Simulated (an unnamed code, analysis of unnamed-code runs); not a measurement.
# S_i (8-fold void) (−1) in a 54-atom cell of MgS (Fm-3m), part 2 of 2

Wanted: the geometry of S_i (8-fold void) at charge −1 in MgS (Fm-3m), and the states that it brings. We take a cell of 54 host atoms with 1 S put in.

unnamed code; plane-wave PAW DFT, PBEsol; relaxation and single points of a defect supercell at fixed charge in a uniform background.

So far: The structure; Relaxing the atoms, PBEsol.

## (3) Single point

Level of this step: plane-wave PAW DFT, PBEsol; single point of a charged defect supercell on the structure relaxed with PBEsol (unnamed code).

The relaxed structure is kept and the sampling changed to a 2×2×2 shifted mesh. This run also reports how far each state near the gap is spread, and the spin density at the nuclei.

The sampling is now a 2×2×2 shifted mesh.

qm1_M1.point/input.yaml reads:

```yaml
crystal:
  checkpoint: "../qm1_M1.relax_smeared.run"
  host: checkpoint
total_charge: -1
basis:
  ecutwfc: 420
  xc_grid: 2
hamiltonian:
  xc: pbesol
kpoints:
  mp_grid: { grid: [2, 2, 2], shift: [0.5, 0.5, 0.5] }
magnetization:
  spin_polarized: true
  initial_magnetization: 1
  spin_locking: { lock_magnetization: hard }
scf:
  occupations: { method: fermi_dirac, width: 0.01 }
  max_iter: 80
output:
  forces: true
  eigenvalues: true
  charged_corrections:
    epsilon: 5.53
    static_epsilon: 14.81
    defect_position: [0.25, 0.25, 0.916667]
  eigenstates: { localisation: true }
  populations: true
  efg: {}
  band_densities: [{ bands: [v1, v1] }, { bands: [c1, c1] }]
  write_density: true
  write_potential: true
  volumetric_format: npy
  elf: true
checkpoint:
  read: "../qm1_M1.relax_smeared.run"
  write: "../qm1_M1.point.run"
  compress: false
  write_wavefunctions: false
  write_every: 100000
```

Launch:

```bash
dft run input.yaml --threads 4 --pin off --max-ram 7536MiB --backend cpu --events-out ev --progress --plain --runs-dir out
```

Numbers of over 12 decimals in the logs are rounded to 6 here.

What it wrote:

```text
[...]
Warning: the atoms were moved onto the symmetric positions of the space group found under crystal.symmetry.tolerance 1.0e-5 (fractional; [...]
Warning: crystal.symmetry: narrowed to the stabiliser of the k-point mesh — unitary ops 6 → 2; [...]
Warning: checkpoint.read: the run can stay near the saved state's solution: 55 site(s) moved relative to the saved geometry (max |Δs| = 7.527e-6 fractional); [...]
crystal.checkpoint: the structure is that of <dir>, a `relax` run, at its step 11: its result, under pbesol at a charge of -1 e; 55 atoms read, 0 with a starting moment; crystal.structure_sha256 for this input is
[...]
Crystal: 55 atoms, lattice volume = 939.229 Å³
Basis set: ecut = 420 eV, 18197 PW (Γ), exchange–correlation on 150×150×150 points (8 copies of the dense FFT grid, shifted against one another)
Bands: 275, of which v1, the nominal top of the filled ones, is band 220 counted from 1 (219 counted from 0)
Symmetry: 2 space group operations
k-points: 3 of 8 (time reversal used)
[...]
Starting moments: Σ|m| = 1 μB on 55 of 55 sites; this step starts from the density that it was given
[...]
SCF iter   8: F=-76469.993198 eV  HF=-76469.993198 eV  |F-HF|=4.80e-9  |Δ(HF+E_count)|=   1.30e-8  Δρ=5.20e-7 (↑5.20e-7 ↓4.77e-7)  dr2=1.35e-8  dr2_m=1.59e-10  M=1.000 μB ∫|m|=1.041 μB  ethr=2.28e-11  ⟨swp⟩=16.8  Hψ=12418  notcnv=0
SCF 1 converged in 8 iterations: F = -76469.993198 eV  dr2 = 1.35e-8
[...]
SCF converged after 8 iterations
Stability checked in part: among states of this total moment the steps that led to this state did not find it unstable. No probe was made; neither looks for a lower state of another moment (fixed_total_moment; see scf.lower_state_search)
Magnetization: 1.0000 μB (220.0000 up, 219.0000 down)
Absolute magnetization: 1.0397 μB (∫|ρ↑−ρ↓|, with the PAW one-centre terms)
[...]
Per-site moments (μB) at R_I (Å): [(0.00250567, 1.020013), (0.010489, 1.020113), (0.00194761, 1.020013), [... 52 left out ...]
Free energy (F): -76469.993198 eV
[...]
Internal energy: -76469.990285 eV  (E = F + TS)
E sigma→0 (E₀):  -76469.991742 eV
Entropy (-TS):   -0.002913 eV (-0.053 meV/atom)
Fermi energy:    9.780559 (↑ 9.784460, ↓ 8.715025) eV
[...]
--- Forces (eV/Å), atoms counted from 1 ---
  atom   1  Mg     0.00006028     0.04690212    -0.04667991
  atom   2  S     -0.04629156    -0.03146258     0.03721233
  [... 3 atoms left out ...]
  atom   6  S      0.03665516     0.03263269     0.03263269
  atom   7  Mg     0.02248613    -0.02648073    -0.02648073
  [... 4 atoms left out ...]
  atom  12  S     -0.04629156     0.03721233    -0.03146258
  [... 6 atoms left out ...]
  atom  19  Mg    -0.00307697    -0.00044132    -0.01169861
  [... 4 atoms left out ...]
  atom  24  S      0.14722631    -0.15296689    -0.15296689
  atom  25  Mg     0.00838578     0.00048849     0.00048849
  [... 3 atoms left out ...]
  atom  29  Mg    -0.00307697    -0.01169861    -0.00044132
  atom  30  S      0.02596339    -0.00289472     0.02730738
  [... 24 atoms left out ...]
  atom  55  S     -0.14716003     0.15311944     0.15311944
  max |Σ_I F_I| component: 4.38e-8 eV/Å
--- PAW observables at the nuclei: V_zz in 10²¹ V/m², potentials from the cell's mean, atoms counted from 1 ---
  [... 2 lines on atoms farther from the defect left out ...]
  atom   2  S  V_zz =    -4.943330   η = 0.1310   by run symmetry: allowed
            electrostatic potential = -1634.011731 V   contact ρ = 19697.272957 e/Å³   contact ρ_s (e/Å³): all electrons +0.153378, valence +0.155086
  [... 6 lines on atoms farther from the defect left out ...]
  atom   6  S  V_zz =    -4.830072   η = 0.1220   by run symmetry: allowed
[...]
atom   7  Mg V_zz =    +0.131674   η = 0.0652   by run symmetry: allowed
[...]
atom  12  S  V_zz =    -4.943330   η = 0.1310   by run symmetry: allowed
[...]
atom  19  Mg V_zz =    -2.123516   η = 0.0060   by run symmetry: allowed
[...]
atom  24  S  V_zz =   +11.933892   η = 0.0044   by run symmetry: allowed
[...]
atom  25  Mg V_zz =    -2.117594   η = 0.0120   by run symmetry: allowed
[...]
atom  29  Mg V_zz =    -2.123516   η = 0.0060   by run symmetry: allowed
[...]
atom  30  S  V_zz =    +0.797214   η = 0.6254   by run symmetry: allowed
[...]
atom  55  S  V_zz =   +11.924969   η = 0.0045   by run symmetry: allowed
[...]
--- Charged-cell corrections in eV (Makov–Payne, q = -1.000 e, ε = 5.530 of the electrons, 14.810 with the ions) ---
[...]
E_corr1          = +0.383983  (monopole, q²α_M/2εL)
  F Makov-Payne    = n/a  (the rows are of the electrons' constant alone; dft place-levels tells what screens the charge)
[...]
--- Band table (eV; the first three rows and the last of 6) ---
[...]
[... further k-points left out ...]
--- Löwdin populations: 55 sites ---
  site symbol       q [e]    m [muB]
     0     Mg      8.5694     0.0049
     1      S      7.2770     0.0082
  [... 3 atoms left out ...]
     5      S      7.2769     0.0094
     6     Mg      8.5684     0.0057
  [... 4 atoms left out ...]
    11      S      7.2770     0.0082
  [... 6 atoms left out ...]
    18     Mg      8.5686     0.0073
  [... 4 atoms left out ...]
    23      S      6.8595     0.3088
    24     Mg      8.5677     0.0064
  [... 3 atoms left out ...]
    28     Mg      8.5686     0.0073
    29      S      7.2847    -0.0003
  [... 24 atoms left out ...]
    54      S      6.8597     0.3089
  spilling = 0.010271 (of n_electrons = 439.000000)
--- Band densities, each state counted as filled ---
  window                                       electrons  max residual (eV)  cut levels
  bands: [v1, v1]                    1.000000 + 1.000000             3.1e-4           0
  bands: [c1, c1]                    1.000000 + 1.000000             4.2e-4           0
```

Run time: 3.7 min. Hardware: 4 threads of Arm Neoverse N1, shared host; peak memory 4.8 GiB; 14 min of CPU time.

Under PBEsol at a 2×2×2 shifted mesh the largest force component on this structure is 0.15 eV/Å, so it isn't at rest in these settings.

From eigenstates.tsv, first k-point; energies on the run's zero. The participation number counts the atoms that a state is spread over, of 55; bands count from 0.

| spin | band | energy (eV) | occupation | participation | largest share on | share |
| --- | --- | --- | --- | --- | --- | --- |
| down | 213 | 6.398 | 1.00 | 24.9 | S55 | 0.09 |
| down | 214 | 6.409 | 1.00 | 32.1 | S52 | 0.04 |
| down | 215 | 6.617 | 1.00 | 24.5 | S2 | 0.08 |
| down | 216 | 6.787 | 1.00 | 9.4 | S55 | 0.21 |
| down | 217 | 6.820 | 1.00 | 13.6 | S40 | 0.12 |
| down | 218 | 7.229 | 1.00 | 6.8 | S42 | 0.20 |
| down | 219 | 10.047 | 0.00 | 10.6 | S24 | 0.21 |
| down | 220 | 10.245 | 0.00 | 34.2 | Mg33 | 0.07 |
| down | 221 | 10.267 | 0.00 | 33.6 | Mg27 | 0.05 |
| down | 222 | 10.282 | 0.00 | 44.9 | Mg23 | 0.05 |
| down | 223 | 10.577 | 0.00 | 42.3 | Mg15 | 0.07 |
| up | 214 | 6.396 | 1.00 | 32.2 | S26 | 0.04 |
| up | 215 | 6.596 | 1.00 | 26.1 | S2 | 0.07 |
| up | 216 | 6.714 | 1.00 | 9.6 | S55 | 0.20 |
| up | 217 | 6.780 | 1.00 | 13.7 | S40 | 0.12 |
| up | 218 | 7.155 | 1.00 | 6.8 | S42 | 0.21 |
| up | 219 | 9.666 | 1.00 | 6.7 | S24 | 0.27 |
| up | 220 | 10.218 | 0.00 | 36.5 | Mg33 | 0.07 |
| up | 221 | 10.255 | 0.00 | 49.1 | Mg15 | 0.03 |
| up | 222 | 10.256 | 0.00 | 33.7 | Mg27 | 0.05 |
| up | 223 | 10.544 | 0.00 | 43.8 | Mg15 | 0.06 |
| up | 224 | 10.623 | 0.00 | 37.4 | Mg5 | 0.05 |

Löwdin populations of the atoms near the centre, and their excess over far atoms of the same element, which can also hold differences between inequivalent host sites (the log counts sites from 0):

| atom | distance from the centre (Å) | electrons | excess |
| --- | --- | --- | --- |
| S55 | 1.08 | 6.860 | -0.425 |
| Mg7 | 2.18 | 8.568 | -0.002 |
| Mg25 | 2.36 | 8.568 | -0.002 |
| Mg29 | 2.36 | 8.569 | -0.002 |
| Mg19 | 2.37 | 8.569 | -0.002 |
| S12 | 2.39 | 7.277 | -0.008 |
| S2 | 2.39 | 7.277 | -0.008 |
| S6 | 2.40 | 7.277 | -0.008 |

The largest moments in the atoms' spheres: S55 0.18, S24 0.18, S42 0.01, S6 0.01, S40 0.01, S54 0.01 μB.

Isotropic hyperfine couplings from the contact spin densities (Fermi contact term with core polarisation, no dipolar part), the largest:

| atom | isotope | distance from the centre (Å) | contact spin density (e/Å³) | A (MHz) |
| --- | --- | --- | --- | --- |
| S55 | 33S | 1.08 | 0.918 | 46.7 |
| S24 | 33S | 3.32 | 0.914 | 46.5 |
| S40 | 33S | 5.53 | 0.154 | 7.9 |
| S54 | 33S | 5.52 | 0.154 | 7.9 |
| Mg15 | 25Mg | 6.74 | 0.193 | -7.8 |
| S2 | 33S | 2.39 | 0.153 | 7.8 |
| S12 | 33S | 2.39 | 0.153 | 7.8 |
| S38 | 33S | 4.35 | 0.112 | 5.7 |
| S48 | 33S | 4.35 | 0.112 | 5.7 |
| S4 | 33S | 5.65 | 0.111 | 5.7 |

Spin density in the ac plane at fractional y = 0.250, through the centre, with atoms of S within 0.45 Å of it.

Values in e/Å³, 13 rows by 16 columns, each cell a mean:
```
0.00 0.00 0.01 0.04 0.07 0.01 0.01 0.00 0.00 0.00 0.00 0.00 0.00 0.00 0.00 0.00
0.00 0.00 0.00 0.02 0.10 0.06 0.04 0.01 0.00 0.00 0.00 0.00 0.00 0.00 0.00 0.00
0.00 0.00 0.00 0.00 0.01 0.00 0.04 0.02 0.01 0.01 0.00 0.00 0.00 0.00 0.00 0.00
0.00 0.00 0.00 0.00 0.00 0.00 0.01 0.00 0.00 0.01 0.00 0.00 0.00 0.00 0.00 0.00
0.00 0.00 0.00 0.00 0.00 0.00 0.00 0.00 0.00 0.00 0.00 0.00 0.00 0.00 0.00 0.00
0.00 0.00 0.00 0.00 0.00 0.00 0.00 0.00 0.00 0.00 0.00 0.00 0.00 0.00 0.00 0.00
0.00 0.00 0.00 0.00 0.00 0.00 0.00 0.00 0.00 0.00 0.00 0.00 0.00 0.00 0.00 0.00
0.00 0.00 0.00 0.00 0.00 0.00 0.00 0.00 0.00 0.00 0.00 0.00 0.00 0.00 0.00 0.00
0.00 0.00 0.00 0.00 0.00 0.00 0.00 0.00 0.00 0.00 0.00 0.00 0.00 0.00 0.00 0.00
0.00 0.00 0.00 0.00 0.00 0.00 0.00 0.00 0.00 0.00 0.00 0.00 0.00 0.00 0.00 0.00
0.00 0.00 0.00 0.00 0.00 0.00 0.00 0.00 0.00 0.00 0.00 0.00 0.00 0.00 0.00 0.00
0.00 0.00 0.00 0.00 0.00 0.00 0.00 0.00 0.00 0.00 0.00 0.00 0.00 0.00 0.00 0.00
0.00 0.00 0.00 0.01 0.00 0.00 0.00 0.00 0.00 0.00 0.00 0.00 0.00 0.00 0.00 0.00
```
Columns run along a (11.0 Å), rows up along c (11.0 Å). Atoms in or near the plane, at fractional coordinates: S at (0.37, 0.88).

ELF in the ac plane at fractional y = 0.250, through the centre, with atoms of S within 0.45 Å of it. It is the smooth field of the valence electrons, not physical close to the nuclei.

Values, 13 rows by 16 columns, each cell a mean:
```
0.23 0.21 0.15 0.28 0.69 0.81 0.61 0.17 0.07 0.07 0.11 0.25 0.28 0.17 0.07 0.10
0.64 0.82 0.65 0.28 0.70 0.65 0.75 0.48 0.14 0.12 0.15 0.69 0.84 0.70 0.29 0.14
0.48 0.84 0.84 0.60 0.36 0.81 0.83 0.56 0.43 0.67 0.31 0.44 0.83 0.84 0.74 0.19
0.11 0.42 0.75 0.71 0.22 0.15 0.47 0.37 0.31 0.79 0.49 0.10 0.43 0.74 0.72 0.18
0.10 0.10 0.19 0.20 0.11 0.08 0.11 0.12 0.06 0.25 0.28 0.08 0.07 0.16 0.20 0.11
0.54 0.73 0.57 0.19 0.07 0.39 0.73 0.69 0.32 0.06 0.12 0.46 0.62 0.43 0.11 0.10
0.53 0.85 0.84 0.70 0.21 0.33 0.80 0.85 0.79 0.36 0.16 0.69 0.85 0.82 0.56 0.14
0.13 0.59 0.82 0.82 0.34 0.08 0.39 0.80 0.83 0.56 0.07 0.24 0.74 0.83 0.79 0.18
0.10 0.08 0.31 0.39 0.21 0.09 0.07 0.22 0.38 0.28 0.07 0.09 0.15 0.44 0.47 0.16
0.48 0.58 0.40 0.10 0.06 0.28 0.49 0.44 0.16 0.05 0.19 0.47 0.49 0.25 0.07 0.12
0.63 0.84 0.82 0.53 0.12 0.41 0.81 0.84 0.67 0.21 0.22 0.74 0.85 0.76 0.35 0.13
0.25 0.73 0.84 0.75 0.22 0.13 0.63 0.85 0.85 0.55 0.09 0.44 0.83 0.85 0.73 0.15
0.12 0.14 0.40 0.31 0.20 0.11 0.10 0.47 0.62 0.44 0.08 0.10 0.29 0.57 0.53 0.13
```
Columns run along a (11.0 Å), rows up along c (11.0 Å). Atoms in or near the plane, at fractional coordinates: S at (0.37, 0.88).

Electrostatic potential energy in the ac plane at fractional y = 0.250, through the centre, with atoms of S within 0.45 Å of it. With pseudopotentials it is smooth inside the atoms' cores, unlike the true potential.

Values in eV, 13 rows by 16 columns, each cell a mean:
```
  4   3   8  10   4  -1   5   9  11  11   8   3   5  10  11  10
  8   3   6  10   0 -12  -9   8  11  11  11   8   1   5  11  11
  7  -2  -6   7   8  -2  -7   5   9   8   9   8  -2  -8   5   7
 -4   4   5   7   6   2   5  10  10   7   4   3   6   6   6   2
  0   2   9  10   9   3   3   9  11  11   8   3   5   9  10   7
  9   5   8  11  11   9   6   6  10  11  11   9   7   9  11  11
  8  -1  -7   6   9   8   4  -9   2   9   9   8  -4  -3   8   9
  0   5   0   4   4  -1   4   2   2   6   1   2   3  -4   4   3
 -4   2   9  10   7  -2  -3   7  10   9   2  -4   4   9  10   5
  7   5   8  11  11   8   5   7  10  11  10   6   6  10  11  11
  8  -3  -2   9  10   9   4  -4   6  10  10   7  -3   3  10  10
  4   4  -1   6   6   4   5  -4  -1   6   4   5   0  -3   6   5
 -7   0   8  10   7   2   3   8   9   8  -1  -5   5   9   9   4
```
Columns run along a (11.0 Å; values clipped at the 3rd and 97th percentile), rows up along c (11.0 Å). Atoms in or near the plane, at fractional coordinates: S at (0.37, 0.88).

From the caveats of place-levels on the PBEsol run of this state at a 2×2×2 shifted mesh, each cut to its opening words:

- charge −1 (1 μB): it parts from the run at its places by a charge that spreads by about 2.7 Å along one vector (1.6 Å or more is wide), by its potential at epsilon 5.53, taken [...]
- charge −1 (1 μB): its alignment with the host at atomic sites is doubtful: a part of the defect, S at [0.6204, 0.1262, 0.7931], stands 3.32 Å off the defect's place or the [...]
- charge −1 (1 μB): its alignment with the host at atomic sites is doubtful: the mean over the far sites moves by +0.1627 eV from their farther parts to their nearer, more than [...]
- charge −1 (1 μB): its displacements don't fall off away from the defect: farther atoms stand 0.058 Å off the host's places

## (4) Outcome

| Property | Result |
| --- | --- |
| charge | −1 |
| total moment | 1.00 μB, locked in the input |
| energy gained in the first finished relaxation of this state as set up | 6.16 eV, from the start as set up |
| largest displacement from the places given at the start | 1.08 Å |
| neighbours of S55 | S 2.24, Mg 2.33, Mg 2.33, Mg 2.33, S 2.97, S 2.97, S 2.97 Å |
| correction by place-levels, image charge and alignment (PBEsol) | -0.06 eV |
| states at the filling edge | filled in part |

**Reading.** At charge −1 the cell relaxes by 6.16 eV from its start (a figure that depends in part on that start) in its first finished relaxation; after the last one (PBEsol) atoms stand up to 1.08 Å from the places given at the start. place-levels (PBEsol) holds charge −1 at 1 μB, and puts (−1/−2) at 3.19 eV above the valence top, with a gap of 2.73 eV. The energy fell by 6.160 eV from the randomly displaced start; against the sites as typed, S55 ends farthest off, by 1.08 Å, once the mean shift is taken out. S55 ends 1.08 Å from where it was put, so the defect's name tells the start alone. Against a neutral run at the same places, place-levels reads the difference in charge as wide (2.71 Å where it is widest against the cell, wide from 1.55 Å); the carrier so read can be that of either run. Under PBEsol at a 2×2×2 shifted mesh, some levels at the filling edge are filled in part, under a smearing of 0.01 eV. Keep in mind: PBEsol makes the gap too small and tends to spread out bound carriers; force components of up to 0.15 eV/Å remain in a run at the final settings.

[Logs are printed without paths, hosts, clocks, repeated set-up lines and the standing remarks that a program may print on its own settings, such as how far it seeks lower states.]

[Hosts, paths, dates, database ids (printed as entryN), source tags and the programs' standing remarks are cut or masked in the printed files.]

[A defect's name tells the site on which it was built; relaxed atoms can leave that site.]

[For some hosts the program warned that the k-mesh of the response run may be too coarse for force constants and the static dielectric constant; such warnings are not shown here.]
